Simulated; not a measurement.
# Formation energy and levels of the self-interstitial Mg_i (4-fold void) in MgS (F-43m)

Aim: at which Fermi levels does Mg_i (4-fold void) in MgS (F-43m) change its charge? The model is a cell of 54 host atoms with 1 Mg put in.

Main program and level: unnamed code; place-levels on r2SCAN runs: charge-transition levels and formation energies with image-charge correction and potential alignment at the atomic sites; PAW set soft_1.

### 1. The starting structure

The cell holds 55 atoms: 28 Mg and 27 S. Cell: a = 12.014 Å, b = 12.014 Å, c = 12.014 Å, α = 60.0°, β = 60.0°, γ = 60.0°. It derives from MgS (space group F-43m). Nearest the centre at fractional (0.250, 0.250, 0.917): Mg55 at 0.00 Å, Mg25 at 2.45 Å, Mg7 at 2.45 Å, Mg19 at 2.45 Å, Mg29 at 2.45 Å, S8 at 2.83 Å, S20 at 2.83 Å, S30 at 2.83 Å.

Coordinates:

```xyz
55
Lattice="0.0000 8.4952 8.4952 8.4952 0.0000 8.4952 8.4952 8.4952 0.0000" Properties=species:S:1:pos:R:3 pbc="T T T"
Mg    0.0000    0.0000    0.0000
S     1.4159    1.4159    1.4159
Mg    2.8317    2.8317    0.0000
S     4.2476    4.2476    1.4159
Mg    5.6634    5.6634    0.0000
S     7.0793    7.0793    1.4159
Mg    2.8317    0.0000    2.8317
S     4.2476    1.4159    4.2476
Mg    5.6634    2.8317    2.8317
S     7.0793    4.2476    4.2476
Mg    8.4952    5.6634    2.8317
S     9.9110    7.0793    4.2476
Mg    5.6634    0.0000    5.6634
S     7.0793    1.4159    7.0793
Mg    8.4952    2.8317    5.6634
S     9.9110    4.2476    7.0793
Mg   11.3269    5.6634    5.6634
S    12.7427    7.0793    7.0793
Mg    0.0000    2.8317    2.8317
S     1.4159    4.2476    4.2476
Mg    2.8317    5.6634    2.8317
S     4.2476    7.0793    4.2476
Mg    5.6634    8.4952    2.8317
S     7.0793    9.9110    4.2476
Mg    2.8317    2.8317    5.6634
S     4.2476    4.2476    7.0793
Mg    5.6634    5.6634    5.6634
S     7.0793    7.0793    7.0793
Mg    8.4952    8.4952    5.6634
S     9.9110    9.9110    7.0793
Mg    5.6634    2.8317    8.4952
S     7.0793    4.2476    9.9110
Mg    8.4952    5.6634    8.4952
S     9.9110    7.0793    9.9110
Mg   11.3269    8.4952    8.4952
S    12.7427    9.9110    9.9110
Mg    0.0000    5.6634    5.6634
S     1.4159    7.0793    7.0793
Mg    2.8317    8.4952    5.6634
S     4.2476    9.9110    7.0793
Mg    5.6634   11.3269    5.6634
S     7.0793   12.7427    7.0793
Mg    2.8317    5.6634    8.4952
S     4.2476    7.0793    9.9110
Mg    5.6634    8.4952    8.4952
S     7.0793    9.9110    9.9110
Mg    8.4952   11.3269    8.4952
S     9.9110   12.7427    9.9110
Mg    5.6634    5.6634   11.3269
S     7.0793    7.0793   12.7427
Mg    8.4952    8.4952   11.3269
S     9.9110    9.9110   12.7427
Mg   11.3269   11.3269   11.3269
S    12.7427   12.7427   12.7427
Mg    9.9110    9.9110    4.2476
```

Known beforehand: the electronic dielectric constant, 4.14, and the static one, 6.73, computed on the host (DFPT, PBEsol, on the r2SCAN cell), and a cell off the functional's own equilibrium shifts the ionic part.

The cell's shortest repeat is 12.0 Å.

### 2. What was run first

A transition level is the Fermi level at which two charge states cost the same, so each charge needs its own total energy, at its own relaxed structure.

Each atom starts 0.05 Å or so off its site in a random direction: a symmetric start keeps its symmetry, and would miss off-centre moves and Jahn–Teller distortions. Forces are taken at one point at (¼, ¼, ¼). The cell holds 1 electron more than the neutral one, with a uniform background that keeps it neutral on the whole. The electron count is odd, so at least one spin is unpaired; this run locks the moment at 1 μB.

The sampling was tested on the host first: at the k-points planned (1x1x1 shifted 0.25 0.25 0.25) its energy lies 0.020 eV an atom from the dense-mesh value, under the bound of 0.02 eV set for this test; that bounds the host's error, not the defect's.

One of the inputs; charge, spin and start change from state to state.

qm1_M1.relax/input.yaml

```yaml
crystal:
  lattice:
    - [0.0, 2.83172021, 2.83172021]
    - [2.83172021, 0.0, 2.83172021]
    - [2.83172021, 2.83172021, 0.0]
  atoms:
    - { symbol: Mg, position: [0.0, 0.0, 0.0] }
    - { symbol: S, position: [0.25, 0.25, 0.25] }
  supercell: [3, 3, 3]
  defects: [{ interstitial: { symbol: Mg, position: [0.25, 0.25, 0.916667] } }]
total_charge: -1
basis:
  ecutwfc: 500
  xc_grid: 2
hamiltonian:
  xc: r2scan
  pseudopotentials: { kind: paw, paw: { folder: soft_1 } }
kpoints:
  mp_grid: { grid: [1, 1, 1], shift: [0.25, 0.25, 0.25] }
magnetization:
  spin_polarized: true
  initial_magnetization: 1
  spin_locking: { lock_magnetization: hard }
scf:
  occupations: { method: fixed }
  max_iter: 100
output:
  forces: true
  charged_corrections: { epsilon: 4.14, static_epsilon: 6.73 }
relax:
  f_tol: 0.02
  max_steps: 80
  random_displacement: { amplitude: 0.05, seed: 6063 }
checkpoint:
  write: "../qm1_M1.relax.run"
  compress: false
  write_wavefunctions: true
  write_every: 100000
```

On the command line:

```
dft run input.yaml --threads 4 --pin off --max-ram 15073MiB --backend cpu --events-out ev --progress --plain --runs-dir out
```

The relaxed structure is kept and the sampling changed to a 2×2×2 shifted mesh.

The run of this state that the levels use, under r2SCAN:

qm1_M1.point/input.yaml

```yaml
crystal:
  checkpoint: "../qm1_M1.relax.run"
  host: checkpoint
total_charge: -1
basis:
  ecutwfc: 500
  xc_grid: 2
hamiltonian:
  xc: r2scan
  pseudopotentials: { kind: paw, paw: { folder: soft_1 } }
kpoints:
  mp_grid: { grid: [2, 2, 2], shift: [0.5, 0.5, 0.5] }
magnetization:
  spin_polarized: true
  initial_magnetization: 1
  spin_locking: { lock_magnetization: hard }
scf:
  occupations: { method: fermi_dirac, width: 0.01 }
  max_iter: 100
output:
  forces: true
  eigenvalues: true
  charged_corrections:
    epsilon: 4.14
    static_epsilon: 6.73
    defect_position: [0.25, 0.25, 0.916667]
  eigenstates: { localisation: true }
  populations: true
  efg: {}
checkpoint:
  read: "../qm1_M1.relax.run"
  write: "../qm1_M1.point.run"
  compress: false
  write_wavefunctions: false
  write_every: 100000
```

Relaxations under r2SCAN at one point at (¼, ¼, ¼); times on 4 threads of Arm Neoverse V1, shared host:

| charge | moment (μB) | occupations | outcome | steps | largest displacement against the far atoms (Å) | time |
| --- | --- | --- | --- | --- | --- | --- |
| −1 | 1 | fixed | converged | 19 | 1.01 | 22 min |
| 0 | 0 | fixed | converged | 18 | 0.84 | 7.2 min |
| +1 | 1 | fixed | converged | 9 | 0.41 | 11 min |
| +2 | 0 | fixed | converged | 5 | 0.32 | 2.3 min |

Single points under r2SCAN at a 2×2×2 shifted mesh; times on 4 threads of Arm Neoverse V1, shared host:

| charge | moment (μB) | occupations | outcome | time |
| --- | --- | --- | --- | --- |
| −1 | 1 | fermi-dirac | converged | 6.5 min |
| 0 | 0 | fermi-dirac | converged | 2.7 min |
| +1 | 1 | fermi-dirac | converged | 7.5 min |
| +2 | 0 | fermi-dirac | converged | 2.8 min |

Distances (Å) from Mg55 to the nearest atoms after relaxation with r2SCAN:

| charge | moment (μB) | 1. | 2. | 3. | 4. | 5. | 6. |
| --- | --- | --- | --- | --- | --- | --- | --- |
| −1 | 1 | S 2.36 | S 2.72 | S 2.72 | Mg 2.74 | Mg 2.74 | Mg 2.89 |
| 0 | 0 | S 2.37 | S 2.54 | S 2.54 | Mg 2.62 | Mg 2.67 | Mg 2.81 |
| +1 | 1 | S 2.46 | Mg 2.70 | Mg 2.70 | S 2.73 | Mg 2.73 | S 2.73 |
| +2 | 0 | S 2.67 | S 2.67 | S 2.67 | S 2.68 | S 2.68 | S 2.68 |

### 3. place-levels, r2SCAN

A charged cell interacts with its images and the background, and its potential has another zero than the host's. place-levels removes the first by a point-charge model, screened by the static dielectric constant since the ions have relaxed around the charge, and the second by comparing potentials at atoms far from the defect.

The host is a run of the defect-free crystal in the same cutoffs, grids and k-points, so that basis and sampling errors cancel in part in the differences. The host is run in a cell of 2 atoms on a matching mesh. Its band edges are searched through the zone by a band path, so the gap is smaller than, or equal to, that on the mesh. Chemical potentials are energies per atom of Mg (hcp), run with the same functional and cutoff.

levels.point.yaml

```yaml
host:
  run: host.point.run
states: [qm1_M1.point.run, q0.point.run, qp1_M1.point.run, qp2.point.run]
geometry_from:
  qm1_M1.point.run: qm1_M1.relax.run
  q0.point.run: q0.relax.run
  qp1_M1.point.run: qp1_M1.relax.run
  qp2.point.run: qp2.relax.run
  host.point.run: host.relax.run
chemical_potentials:
  Mg:
    energy: -1926.407918
    dataset: "<sha256 of the dataset>"
epsilon: 4.14
static_epsilon: 6.73
vertical:
  - { from: qm1_M1.point.run, to: qm1_M1.point_neutral.run }
  - { from: qp1_M1.point.run, to: qp1_M1.point_neutral.run }
  - { from: qp2.point.run, to: qp2.point_neutral.run }
```

On the command line:

```
dft place-levels levels.point.yaml -- --threads 4 --pin off --max-ram 15073MiB
```

Numbers of over 12 decimals in the logs are rounded to 6 here.

What it wrote:

```text
[... repeated set-up lines and file paths are left out, and long positions are rounded to six places ...]
(+2/+1) 3.418 eV above the valence edge, 0.725 eV under the conduction edge
(+1/0) 3.836 eV above the valence edge, 0.307 eV under the conduction edge
(0/-1) 4.557 eV above the valence edge, in the conduction band
formation energy of charge +2: -2.749 eV with the Fermi level at the valence edge
formation energy of charge +1: +0.668 eV with the Fermi level at the valence edge
formation energy of charge 0: +4.504 eV with the Fermi level at the valence edge
formation energy of charge -1: +9.061 eV with the Fermi level at the valence edge
vertical -1 to 0: no energy, since no alignment is typed
  the change from vertical[0].from (qm1_M1.point.run) to vertical[0].to (qm1_M1.point_neutral.run): by its potential at epsilon 4.14 it stands at 0.251 0.251 0.214, with an rms radius of about 2.4 Å (1.3 1.3 1.5 Å across the planes of the cell's vectors); [...]
vertical +1 to 0: no energy, since no alignment is typed
  the change from vertical[1].from (qp1_M1.point.run) to vertical[1].to (qp1_M1.point_neutral.run): by its potential at epsilon 4.14 it stands at 0.239 0.241 0.950, with an rms radius of about 5.7 Å (3.4 3.4 3.0 Å across the planes of the cell's vectors); [...]
vertical +2 to 0: no energy, since no alignment is typed
  the change from vertical[2].from (qp2.point.run) to vertical[2].to (qp2.point_neutral.run): by its potential at epsilon 4.14 it stands at 0.279 0.280 0.945, with an rms radius of about 5.6 Å (3.3 3.3 3.3 Å across the planes of the cell's vectors); [...]
  edges by r2scan, gap 4.143 eV; the host is sampled to repeats of 24.03 Å
  the defect's cells are sampled to repeats of 24.03 Å, like sampling
  charge +2: -78493.4676 eV with its correction of +1.440 eV, at epsilon 6.73, aligned at sites: +0.1424 eV, mean over 24 atomic sites at or beyond 6.01 Å from the defect at [0.2500, 0.2500, 0.9167], with +0.000000 for the charge's moments and without [...]
  charge +1: -78487.2387 eV with its correction of +0.485 eV, at epsilon 6.73, aligned at sites: +0.1496 eV, mean over 24 atomic sites at or beyond 6.01 Å from the defect at [0.2500, 0.2500, 0.9167], with -0.000000 for the charge's moments and without [...]
  charge 0: +0.168 eV for its dipole among its images, +0.000 omitted
  charge -1: -78473.2234 eV with its correction of +0.525 eV, at epsilon 6.73, aligned at sites: +0.2140 eV, mean over 24 atomic sites at or beyond 6.01 Å from the defect at [0.2500, 0.2500, 0.9167], with -0.000000 for the charge's moments and without [...]
  of states[3] (qp2.point.run): it parts from the run at its places by a charge that spreads by about 3.3 Å along one vector (1.7 Å or more is wide), by its potential at epsilon 4.14, taken for that of held ions (one typed too small widens it), where the cell [...]
  of states[2] (qp1_M1.point.run): it parts from the run at its places by a charge that spreads by about 3.4 Å along one vector (1.7 Å or more is wide), by its potential at epsilon 4.14, taken for that of held ions (one typed too small widens it), where the [...]
  of states[1] (q0.point.run): the far atoms show a dipole or second moment of the defect's charge, for which the correction takes or leaves out 0.168 eV: further moments aren't read, and the relaxed atoms' own pattern can pass for one, so compare a larger [...]
  of states[0] (qm1_M1.point.run): the far atoms show a dipole or second moment of the defect's charge, for which the correction takes or leaves out 0.45 eV: further moments aren't read, and the relaxed atoms' own pattern can pass for one, so compare a larger [...]
  of vertical[0].from (qm1_M1.point.run): stability_check_not_made
  of vertical[1].from (qp1_M1.point.run): stability_check_not_made; [...]
  of vertical[2].from (qp2.point.run): it parts from the run at its places by a charge that spreads by about 3.3 Å along one vector (1.7 Å or more is wide), by its potential at epsilon 4.14, taken for that of held ions (one typed too small widens it), where [...]
```

It took 0.47 s on 4 threads of Arm Neoverse V1, shared host.

Levels between the charges placed, in eV above the valence top:

|  | gap (eV) | (+2/+1) | (+1/0) | (0/−1) |
| --- | --- | --- | --- | --- |
| r2SCAN | 4.14 | 3.42 | 3.84 | 4.56 |

Corrections by state:

| charge | moment (μB) | image terms and alignment (eV) | band filling (eV) | ε used | over the lowest of its charge, as the program ranks them, band filling apart (eV) |
| --- | --- | --- | --- | --- | --- |
| +2 | 0.0 | 1.440 | - | 6.73 | 0.000 |
| +1 | 1.0 | 0.485 | - | 6.73 | 0.000 |
| 0 | 0.0 | 0.168 | - | - | 0.000 |
| −1 | 1.0 | 0.525 | - | 6.73 | 0.000 |

The charged structures listed were also run neutral, and place-levels reads from each pair, by the potential or the spins, how wide the charge is by which they differ; that can be the carrier of either run.

| charge | rms radius (Å) | spread where it is widest against the cell (Å) | wide from (Å) | reading |
| --- | --- | --- | --- | --- |
| +2 | 5.6 | 3.26 | 1.70 | wide |
| +1 | 5.7 | 3.41 | 1.70 | wide |
| −1 | 2.4 | 1.52 | 1.70 | narrow |

The neutral runs of these pairs need not share the spin of the lowest neutral state, and very wide values only mean spread over the cell.

From the program's caveats on the states, each cut to its opening words:

- charge +2: it parts from the run at its places by a charge that spreads by about 3.3 Å along one vector (1.7 Å or more is wide), by its potential at epsilon 4.14, taken [...]
- charge +1 (1 μB): it parts from the run at its places by a charge that spreads by about 3.4 Å along one vector (1.7 Å or more is wide), by its potential at epsilon 4.14, taken [...]
- charge +1 (1 μB), −1 (1 μB): flagged: stability check not made
- charge 0: the far atoms show a dipole or second moment of the defect's charge, for which the correction takes or leaves out 0.168 eV: further moments aren't read, and [...]
- charge −1 (1 μB): the far atoms show a dipole or second moment of the defect's charge, for which the correction takes or leaves out 0.45 eV: further moments aren't read, and the [...]

The host's formation energy from the elements is -1.647 eV per atom; it sets how far the chemical potentials can move.

Limit set by the element alone; other compounds of these elements are not counted. Chemical potentials from the elements' reference states: Mg 0.00 eV, S -3.29 eV. Formation energies (Mg-rich), with the Fermi level at the valence top and at the conduction bottom (gap 4.14 eV):

| charge | at valence top (eV) | at conduction bottom (eV) | correction included (eV) |
| --- | --- | --- | --- |
| +2 | -2.75 | 5.54 | 1.44 |
| +1 | 0.67 | 4.81 | 0.49 |
| 0 | 4.50 | 4.50 | 0.17 |
| −1 | 9.06 | 4.92 | 0.53 |

```tsv
Fermi level (eV)	lowest formation energy (eV)
0.00	-2.75
0.38	-2.00
0.75	-1.24
1.13	-0.49
1.51	0.26
1.88	1.01
2.26	1.77
2.64	2.53
3.01	3.28
3.39	4.03
3.77	4.43
4.14	4.50
```

Limit set by the element alone; other compounds of these elements are not counted. Chemical potentials from the elements' reference states: S 0.00 eV, Mg -3.29 eV. Formation energy by charge state (S-rich; gap 4.14 eV):

| charge | at valence top (eV) | at conduction bottom (eV) | correction included (eV) |
| --- | --- | --- | --- |
| +2 | 0.54 | 8.83 | 1.44 |
| +1 | 3.96 | 8.10 | 0.49 |
| 0 | 7.80 | 7.80 | 0.17 |
| −1 | 12.36 | 8.21 | 0.53 |

(Fermi level (eV), lowest formation energy (eV)): (0.00, 0.54), (0.38, 1.30), (0.75, 2.05), (1.13, 2.80), (1.51, 3.56), (1.88, 4.31), (2.26, 5.07), (2.64, 5.82), (3.01, 6.57), (3.39, 7.32), (3.77, 7.73), (4.14, 7.80)

### 4. Effect of the sampling

The relaxations' own energies give the levels at their sampling, for comparison.

levels.relax_mesh.yaml

```yaml
host:
  run: host.relax.run
states: [qm1_M1.relax.run, q0.relax.run, qp1_M1.relax.run, qp2.relax.run]
chemical_potentials:
  Mg:
    energy: -1926.407918
    dataset: "<sha256 of the dataset>"
```

On the command line:

```
dft place-levels levels.relax_mesh.yaml -- --threads 4 --pin off --max-ram 15073MiB
```

What it wrote:

```text
(+2/+1) 3.322 eV above the valence edge, 0.809 eV under the conduction edge
(+1/0) 3.714 eV above the valence edge, 0.418 eV under the conduction edge
(0/-1) 4.437 eV above the valence edge, in the conduction band
formation energy of charge +2: -2.691 eV with the Fermi level at the valence edge
formation energy of charge +1: +0.632 eV with the Fermi level at the valence edge
formation energy of charge 0: +4.345 eV with the Fermi level at the valence edge
formation energy of charge -1: +8.782 eV with the Fermi level at the valence edge
  edges by r2scan, gap 4.131 eV; the host is sampled to repeats of 12.01 Å
[... the lines on each state left out ...]
```

Run time: 0.14 s. Hardware: 4 threads.

Levels between neighbouring charges, in eV above the valence top:

|  | gap (eV) | (+2/+1) | (+1/0) | (0/−1) |
| --- | --- | --- | --- | --- |
| one point at (¼, ¼, ¼) | 4.13 | 3.32 | 3.71 | 4.44 |
| a 2×2×2 shifted mesh | 4.14 | 3.42 | 3.84 | 4.56 |

Going from one point at (¼, ¼, ¼) to a 2×2×2 shifted mesh moves the levels that carry no band-filling term by up to 0.12 eV and formation energies against the elements by up to 0.28 eV.

### 5. Another choice

In this try the input is made faulty on purpose, to show what that does.

Another version of the file is tried.

levels.try0.yaml is levels.point.yaml with these lines changed:

```diff
-  run: host.point.run
+  run: qm1_M1.point.run
```

On the command line:

```
dft place-levels levels.try0.yaml -- --threads 4 --pin off --max-ram 15073MiB
```

What it wrote:

```text
Error: geometry_from (host.point.run): no state or end of a change is of that run, nor, for geometry_from, the host
```

It took 0.01 s on 4 threads of Arm Neoverse V1, shared host.

The change: a defect cell named as host.

No levels were formed: the file was rejected.

### 6. What came out

| Quantity | Value |
| --- | --- |
| gap of the host | 4.14 eV (r2SCAN) |
| level (plus 2/plus 1) | 3.42 eV above the valence top |
| level (plus 1/0) | 3.84 eV above the valence top |
| level (0/minus 1) | 4.56 eV above the valence top, past the conduction bottom |
| lowest of the charges placed, just above the valence top (0.02 eV) | +2 |
| lowest of the charges placed, just below the conduction bottom (0.02 eV) | 0 |
| lowest formation energy at mid-gap of the charges run, Mg-rich | 1.39 eV |
| lowest formation energy at mid-gap of the charges run, S-rich | 4.69 eV |

In words: Of the charges placed (−1, 0, +1 and +2), the lowest changes at 3.42 eV (+2/+1) and 3.84 eV (+1/0) above the valence top, in a gap of 4.14 eV. (+2/+1) and (+1/0) lie nearer to a band edge than the share of the finite-size correction in them (0.95 and 0.32 eV), and that correction holds for a localised charge alone. Charges above +2 were not placed, so these runs say nothing of levels that involve them. States placed: +2 at 0 μB; +1 at 1 μB; 0 at 0 μB; −1 at 1 μB. Other spin states or structures, where not listed, weren't placed. At charge −1 the atom put in ends up to 0.8 Å from its starting place, so the name tells the start alone and the levels can join different sites. Going from one point at (¼, ¼, ¼) to a 2×2×2 shifted mesh moves the levels that carry no band-filling term by up to 0.12 eV and formation energies against the elements by up to 0.28 eV. What this leaves open: r2SCAN makes the gap too small and tends to spread out bound carriers.

[Logs are printed without paths, hosts, clocks, repeated set-up lines and the standing remarks that a program may print on its own settings, such as how far it seeks lower states.]

[Hosts, paths, dates, database ids (printed as entryN), source tags and the programs' standing remarks are cut or masked in the printed files.]

[Where a table of states has a column of steps, it counts the stored structures, which are thinned; the runs took as many ionic steps or more.]

[A defect's name tells the site on which it was built; relaxed atoms can leave that site.]

[For some hosts the program warned that the k-mesh of the response run may be too coarse for force constants and the static dielectric constant; such warnings are not shown here.]
